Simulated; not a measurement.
# Sharvin conductance of Al (Fm-3m), part 2 of 2

Aim: how many channels does Al (Fm-3m) offer at the Fermi level, and how does that depend on direction?

unnamed code; plane-wave DFT, PBEsol, PAW files; ballistic transport by layer matching (Landauer), zero bias.

So far, lead conductance per cell (G₀): step 3 (current along the normal of (100)) 1.62.

## Step 5: Current along the normal of (111)

The cell is set up so that its first two vectors span the (111) plane. A perfect crystal passes every channel, so the count of right-moving states at the Fermi level is the result.

System of this step: Al. The structure is cubic, space group Fm-3m (No. 225). The conventional cell has a = 4.050 Å, b = 4.050 Å, c = 4.050 Å, α = 90.00°, β = 90.00°, γ = 90.00°. Al has 12 Al at 2.86 Å nearest. built on the (1 1 1) plane.

File input.yaml:

```yaml
crystal:
  lattice:
    - [2.8635066922, 0.0, 0.0]
    - [-1.4317533461, 2.4798695393, 0.0]
    - [0.0, 0.0, 7.0141302708]
  atoms:
    - { symbol: Al, position: [0.0, 0.0, 0.0] }
    - { symbol: Al, position: [0.3333333333, 0.6666666667, 0.3333333333] }
    - { symbol: Al, position: [0.6666666667, 0.3333333333, 0.6666666667] }
hamiltonian:
  xc: pbesol
scf:
  occupations: { method: fermi_dirac, width: 0.1 }
kpoints:
  mp_grid: { grid: [16, 16, 6] }
output:
  transmission:
    leads: [[0, 0]]
    kmesh: [34, 34]
    e_range: [-0.27, 0.27]
    de: 0.036
```

Command:

```
> dft run input.yaml --threads 2 --pin off --max-ram 4096MiB --backend cpu --events-out ev --progress --plain --runs-dir out
```

Numbers of over 12 decimals in the logs are rounded to 6 here.

What it wrote:

```text
[...]
Crystal: 3 atoms, lattice volume = 49.808 Å³
Basis set: ecut = 420 eV, 995 PW (Γ)
Bands: 9, of which v1, the nominal top of the filled ones, is band 5 counted from 1 (4 counted from 0)
Symmetry: 36 space group operations
[...]
k-points: 162 of 1536
[...]
SCF iter   1: F=—  HF=-1573.664496 eV  |F-HF|=—  |Δ(HF+E_count)|=         —  Δρ=6.79e-4  dr2=9.74e-5  ethr=1.77e-3  ⟨swp⟩=5.7  Hψ=11469  notcnv=0
[...]
SCF iter   6: F=-1573.664565 eV  HF=-1573.664565 eV  |F-HF|=0.00e0  |Δ(HF+E_count)|=  4.75e-11  Δρ=1.56e-8  dr2=1.09e-13  ethr=1.66e-12  ⟨swp⟩=1.5  Hψ=4855  notcnv=0
SCF 1 converged in 6 iterations: F = -1573.664565 eV  dr2 = 1.09e-13
[...]
transmission: 108 of 1026 steps passed
transmission: 207 of 1026 steps passed
[...]
transmission: 1026 of 1026 steps passed
SCF converged after 6 iterations
Free energy (F): -1573.664565 eV
[...]
Internal energy: -1573.627684 eV  (E = F + TS)
E sigma→0 (E₀):  -1573.646125 eV
Entropy (-TS):   -0.036882 eV (-12.294 meV/atom)
Fermi energy:    7.832689 eV
[...]
--- Band table (eV; the first three rows and the last of 162) ---
[...]
--- Transmission ---
  basis      : 61 plane waves across, 9 finite elements along
  points     : 114, standing for a mesh of 34 x 34
[...]
crystal 0  : Al3, at the sites [0, 0], period 7.0141 Å: whole cells are its period
[...]
filled         : 4.0 meV over the level at which it is neutral
    channels       : 1.371107e0 a spin
[...]
slowest decay  : 0.0656 /Å at (0.2941, 0.2941)
```

The job ended after 32 s (2 threads of Arm Neoverse V2, shared host; peak memory 0.33 GiB; 60 s of CPU time).

Numbers from this step:

| Property | Result |
| --- | --- |
| free energy | -1573.6646 eV |
| energy at zero smearing | -1573.6461 eV |
| Fermi energy | 7.833 eV |
| cell area | 7.101 Å² |
| ballistic conductance of the lead | 1.48e15 S/m² |
| estimated errors of the lead's conductance | 0, 3.1, 0.1 % (band edges, k-mesh, distance from neutral) |
| lead conductance per cell | 1.354 G₀ |

Per spin. Open channels, zone mean, lead against energy, zero at the Fermi level:

```csv
energy (eV),"open channels, zone mean, lead"
-0.270,1.27
-0.234,1.29
-0.198,1.31
-0.162,1.30
-0.126,1.30
-0.090,1.29
-0.054,1.34
-0.018,1.34
0.018,1.37
0.054,1.36
0.090,1.39
0.126,1.43
0.162,1.40
0.198,1.41
0.234,1.41
0.270,1.45
```

Open channels over k1 and k2. At -0.0180 eV from the Fermi level (the log's summary may quote the solved energy on the other side of it).

Ten even steps from '_' (0.00) to '@' (3.00), each cell a mean:
```
****++--==******------++****====++++****************--++************
**==--++******==--------====****++++====********@@**--__==**%%******
++==********++----------------++++******==**++**%%==--..__----%%****
--********==----------------------====******++==****--____..__--****
++++++--------------------------------------++++++++--....--....--++
------------------------------------------------------******==******
==++--------------------------------------------------**==**%%%%****
==****------------------------------------------------++**==********
**==**++------------------------------------------------****==******
**==++****----------------------------------------------++****--****
****--****++----------------------------------------------****++==**
******--****==----------------------------------------------****==++
******++==****----------------------------------------------==****--
++********++**==------------------------------------------------****
--****####++==**------------------------------------------------==**
++****%%********----------------------------------------------------
--==----::----------------------------------------------------------
==**++..__..____--****==**++++++----------------------------++++****
==****##::::__::--++##**==**++******====----------------==********++
******%%##++..__--++@@******++====******++--------------********==--
**************==--****************====++++****==------******++--==**
**********====**--==**====************++++**====++----**====++++****
```
Columns: k1 (b1) from -0.5 to 0.471; rows upwards: k2 (b2) from -0.5 to 0.471.

The ballistic conductance of the lead is 1.5e15 S/m², 0.35 % over the 1.5e15 S/m² of the last finished run, within the error estimates, leads' steps apart, of 5.7 and 3.1 %.

## Step 6: Current along the normal of (211)

The cell is set up so that its first two vectors span the (211) plane. A perfect crystal passes every channel, so the count of right-moving states at the Fermi level is the result.

System of this step: Al. The structure is cubic, space group Fm-3m (No. 225). The conventional cell has a = 4.050 Å, b = 4.050 Å, c = 4.050 Å, α = 90.00°, β = 90.00°, γ = 90.00°. Nearest to Al lie 12 Al at 2.86 Å. built on the (2 1 1) plane.

File input.yaml:

```yaml
crystal:
  lattice:
    - [7.0141302708, 0.0, 0.0]
    - [0.0, 2.8635066922, 0.0]
    - [0.0, 0.0, 4.9597390786]
  atoms:
    - { symbol: Al, position: [0.0, 0.0, 0.0] }
    - { symbol: Al, position: [0.3333333333, 0.5, 0.1666666667] }
    - { symbol: Al, position: [0.6666666667, 0.0, 0.3333333333] }
    - { symbol: Al, position: [0.0, 0.5, 0.5] }
    - { symbol: Al, position: [0.3333333333, 0.0, 0.6666666667] }
    - { symbol: Al, position: [0.6666666667, 0.5, 0.8333333333] }
hamiltonian:
  xc: pbesol
scf:
  occupations: { method: fermi_dirac, width: 0.1 }
kpoints:
  mp_grid: { grid: [6, 14, 8] }
output:
  transmission:
    leads: [[0, 0]]
    kmesh: [12, 28]
    e_range: [-0.27, 0.27]
    de: 0.036
```

What it wrote:

```text
[...]
Crystal: 6 atoms, lattice volume = 99.616 Å³
Basis set: ecut = 420 eV, 1963 PW (Γ)
Bands: 15, of which v1, the nominal top of the filled ones, is band 9 counted from 1 (8 counted from 0)
Symmetry: 24 space group operations
[...]
k-points: 208 of 672
[...]
SCF iter   1: F=—  HF=-3147.310919 eV  |F-HF|=—  |Δ(HF+E_count)|=         —  Δρ=6.76e-4  dr2=1.91e-4  ethr=1.77e-3  ⟨swp⟩=6.4  Hψ=20172  notcnv=0  defer=2
[...]
SCF iter   6: F=-3147.311083 eV  HF=-3147.311083 eV  |F-HF|=1.09e-11  |Δ(HF+E_count)|=  6.67e-10  Δρ=1.82e-7  dr2=3.08e-11  ethr=7.21e-12  ⟨swp⟩=2.0  Hψ=8444  notcnv=0
SCF 1 converged in 6 iterations: F = -3147.311083 eV  dr2 = 3.08e-11
[...]
transmission: 77 of 735 steps passed
transmission: 147 of 735 steps passed
[...]
transmission: 735 of 735 steps passed
SCF converged after 6 iterations
Free energy (F): -3147.311083 eV
[...]
Internal energy: -3147.229934 eV  (E = F + TS)
E sigma→0 (E₀):  -3147.270509 eV
Entropy (-TS):   -0.081149 eV (-13.525 meV/atom)
Fermi energy:    7.828886 eV
[...]
--- Band table (eV; the first three rows and the last of 208) ---
  k-point 0: bands = [... 5 lower, 4.9208, 5.4960, 5.4960, 6.2111, 8.3094, 8.3094, 13.0506, 13.3754, ... 2 higher]
  k-point 1: bands = [... 5 lower, 4.0790, 4.2724, 6.9910, 7.2196, 8.3925, 8.3935, 12.2145, 12.7295, ... 2 higher]
  k-point 2: bands = [... 5 lower, 2.9872, 5.8283, 8.6339, 8.6459, 8.6459, 8.8271, 11.2619, 11.6413, ... 2 higher]
  k-point 207: bands = [... 5 lower, 3.3270, 3.4523, 3.4523, 8.8448, 8.8448, 8.8448, 8.8448, 9.3072, ... 2 higher]
--- Transmission ---
  basis      : 175 plane waves across, 7 finite elements along
  points     : 105, standing for a mesh of 12 x 28
[...]
crystal 0  : Al6, at the sites [0, 0], period 4.9597 Å: whole cells are its period
[...]
filled         : 7.2 meV over the level at which it is neutral
    channels       : 3.961310e0 a spin
[...]
```

Run time: 6.8 min. Hardware: 2 threads; peak memory 0.5 GiB; 13 min of CPU time.

This step gave:

```yaml
free_energy: -3147.3111 eV
energy_at_zero_smearing: -3147.2705 eV
fermi_energy: 7.829 eV
cell_area: 20.09 Å²
ballistic_conductance_of_the_lead: 1.51e15 S/m²
estimated_errors_of_the_lead_s_conductance: 0, 3.8, 0.2 % (band edges, k-mesh, distance from neutral)
lead_conductance_per_cell: 3.918 G₀
```

Per spin. Open channels, zone mean, lead against energy, zero at the Fermi level:

```csv
energy (eV),"open channels, zone mean, lead"
-0.270,3.70
-0.234,3.74
-0.198,3.76
-0.162,3.77
-0.126,3.78
-0.090,3.82
-0.054,3.87
-0.018,3.90
0.018,3.96
0.054,3.93
0.090,3.93
0.126,3.96
0.162,4.00
0.198,4.01
0.234,4.05
0.270,4.07
```

Open channels over k1 and k2. At -0.0180 eV from the Fermi level (the log's summary may quote the solved energy on the other side of it).

Values, 22 rows by 12 columns, each cell a mean:
```
6.00 5.00 5.79 6.00 5.79 5.00 4.43 5.00 5.79 6.00 5.79 5.00
6.00 5.43 4.57 4.71 5.00 5.00 5.57 5.00 5.00 4.71 4.57 5.43
6.00 5.36 2.71 3.64 4.36 4.36 5.00 4.36 4.36 3.64 2.71 5.36
4.14 3.29 2.86 3.93 4.00 4.00 3.36 4.00 4.00 3.93 2.86 3.29
2.00 2.71 3.00 3.29 4.29 4.00 4.00 4.00 4.29 3.29 3.00 2.71
2.00 2.50 2.50 4.50 5.00 4.00 4.00 4.00 5.00 4.50 2.50 2.50
2.00 2.29 2.71 4.29 4.29 3.29 3.29 3.29 4.29 4.29 2.71 2.29
3.86 2.93 2.86 3.07 4.00 3.93 3.00 3.93 4.00 3.07 2.86 2.93
4.00 3.36 2.00 3.00 4.00 4.00 3.00 4.00 4.00 3.00 2.00 3.36
4.00 4.00 2.00 3.00 4.00 4.00 3.00 4.00 4.00 3.00 2.00 4.00
4.00 4.00 2.00 3.00 4.00 4.00 3.00 4.00 4.00 3.00 2.00 4.00
4.00 4.00 2.00 3.00 4.00 4.00 3.00 4.00 4.00 3.00 2.00 4.00
4.00 3.57 2.00 3.00 4.00 4.00 3.00 4.00 4.00 3.00 2.00 3.57
4.00 3.00 2.64 3.00 4.00 4.00 3.00 4.00 4.00 3.00 2.64 3.00
2.29 2.21 2.93 3.93 4.07 3.21 3.07 3.21 4.07 3.93 2.93 2.21
2.00 2.71 2.29 4.71 5.00 4.00 4.00 4.00 5.00 4.71 2.29 2.71
2.00 2.50 3.00 3.50 4.50 4.00 4.00 4.00 4.50 3.50 3.00 2.50
3.43 3.00 3.00 3.71 4.00 4.00 3.29 4.00 4.00 3.71 3.00 3.00
5.86 5.00 2.36 3.86 4.14 4.14 4.86 4.14 4.14 3.86 2.36 5.00
6.00 5.64 4.36 4.07 5.00 5.00 5.36 5.00 5.00 4.07 4.36 5.64
6.00 5.00 5.57 6.00 5.57 5.00 4.86 5.00 5.57 6.00 5.57 5.00
4.43 5.79 4.43 4.43 6.00 5.79 5.57 5.79 6.00 4.43 4.43 5.79
```
Columns: k1 (b1) from -0.5 to 0.417; rows upwards: k2 (b2) from -0.5 to 0.464.

K parallel (0, 0); listed up to 1.5 Å⁻¹. The Im kz of the slowest decaying states by energy, zero at the Fermi level:

```csv
energy (eV),decay 1 (Å⁻¹),decay 2 (Å⁻¹),decay 3 (Å⁻¹)
-0.270,0.470,1.36,1.37
-0.234,0.459,1.36,1.37
-0.198,0.447,1.35,1.36
-0.162,0.435,1.35,1.36
-0.126,0.423,1.34,1.36
-0.090,0.410,1.34,1.35
-0.054,0.397,1.34,1.35
-0.018,0.384,1.33,1.35
0.018,0.370,1.33,1.34
0.054,0.355,1.32,1.34
0.090,0.340,1.32,1.34
0.126,0.324,1.31,1.33
0.162,0.307,1.31,1.33
0.198,0.290,1.30,1.33
0.234,0.271,1.30,1.33
0.270,0.250,1.30,1.32
```

The ballistic conductance of the lead is 1.5e15 S/m², 2.3 % over the 1.5e15 S/m² of the last finished run, within the error estimates, leads' steps apart, of 3.1 and 3.8 %.

## Step 7: Sums over the Fermi surface

This step: plane-wave DFT, PBEsol, PAW files; ballistic transport by layer matching (Landauer), zero bias; Drude sums at 300 K from the states by energy.

This step gave:

| Item | Value |
| --- | --- |
| neutral level | 0.01762 eV from the run's Fermi level |
| DOS at the Fermi level | 0.4109 states/eV a cell |
| DOS at the Fermi level per atom | 0.4109 states/eV an atom |
| plasma energies | 12.46, 12.46, 12.46 eV |
| r.m.s. Fermi speed | 1549646 m/s |
| resistivity × relaxation time, principal values | 3.15e-22, 3.15e-22, 3.15e-22 Ω m s |
| resistivity × relaxation time | 3.15e-22 Ω m s |

Conductivity over relaxation time, 300 K, Cartesian axes of the cell (S/(m s)):

```
3173799999999999737856                    606                    606
                   606 3173799999999999737856                   -606
                   606                   -606 3173799999999999737856
```

Table of density of states, thermal kernel of 300 K by energy, zero at the neutral level; read off at these points:

```csv
energy (eV),"density of states, thermal kernel of 300 K (states/eV a cell)"
-1.50,0.364
-1.35,0.374
-1.20,0.381
-1.05,0.389
-0.95,0.398
-0.85,0.404
-0.80,0.400
-0.65,0.386
-0.50,0.374
-0.35,0.386
-0.20,0.393
-0.05,0.407
0.00,0.411
0.05,0.413
0.20,0.420
0.35,0.422
0.50,0.423
0.65,0.423
0.80,0.423
0.95,0.422
1.05,0.423
1.20,0.429
1.35,0.434
1.50,0.438
```

Squared plasma energy, xx = yy = zz against chemical potential, zero at the neutral level:

chemical potential (eV), squared plasma energy, xx = yy = zz (eV²) and a bar from the least value:
```
    -1.50        131 
    -1.40        134 #
    -1.35        135 ##
    -1.25        138 ###
    -1.20        139 ####
    -1.10        142 #####
    -1.00        144 ######
    -0.95        145 ######
    -0.85        147 #######
    -0.75        148 ########
    -0.70        148 ########
    -0.60        148 ########
    -0.55        147 #######
    -0.45        147 #######
    -0.35        147 #######
    -0.30        148 ########
    -0.20        149 ########
    -0.10        152 #########
    -0.05        153 ##########
     0.00        155 ###########
     0.05        157 ############
     0.10        159 #############
     0.20        163 ###############
     0.30        166 ################
     0.35        168 #################
     0.45        171 ##################
     0.55        174 ####################
     0.60        175 ####################
     0.70        178 #####################
     0.75        179 ######################
     0.85        181 #######################
     0.95        184 ########################
     1.00        185 ########################
     1.10        187 #########################
     1.20        189 ##########################
     1.25        190 ###########################
     1.35        193 ############################
     1.40        194 #############################
     1.50        197 ##############################
```

The last column is rho x lambda for a spherical Fermi surface alone. Sharvin, by row:

```csv
run,G per area (S/m²),0.75 / (G per area) (Ω m²)
hkl100,1.53e15,4.89e-16
hkl110,1.47e15,5.09e-16
hkl111,1.48e15,5.08e-16
hkl211,1.51e15,4.96e-16
```

## Step 8: Results

* Sharvin conductance along the normal of (100): 1.5e15 S/m²
* Sharvin conductance along the normal of (110): 1.5e15 S/m²
* Sharvin conductance along the normal of (111): 1.5e15 S/m²
* Sharvin conductance along the normal of (211): 1.5e15 S/m²
* DOS at the Fermi level per atom: 0.411 states/eV an atom
* r.m.s. Fermi speed: 1.5e6 m/s
* resistivity × relaxation time: 3.2e-22 Ω m s

What this shows: Al (Fm-3m) conducts ballistically at 1.5 to 1.5×10¹⁵ S/m², above copper's free-electron value, G0 k_F²/4π = 1.14×10¹⁵ S/m² for k_F = 1.36 Å⁻¹. The mean over these directions is 1.5×10¹⁵ S/m²; for a spherical Fermi surface 3/(4 G/A) would give ρλ = 5.0×10⁻¹⁶ Ω m², and narrow wires want a small ρλ. The best direction conducts 4.2 % more than the worst; with an error estimate of up to 5.7 % on each value, that isn't resolved. With the measured resistivity, 2.733 µΩ cm at 300 K (CRC Handbook of Chemistry and Physics, 84th ed., 2003, Electrical Resistivity of Pure Metals), ρτ gives a relaxation time of 12 fs and a mean free path near 18 nm. A ballistic conductance counts channels; it says nothing of how often electrons scatter. 1 further run is left out: refused by the program, or repeats without effect or without named leads.

[Logs are printed without paths, hosts, clocks, repeated set-up lines and the standing remarks that a program may print on its own settings, such as how far it seeks lower states.]

[Hosts, paths, dates, database ids (printed as entryN), source tags and the programs' standing remarks are cut or masked in the printed files.]
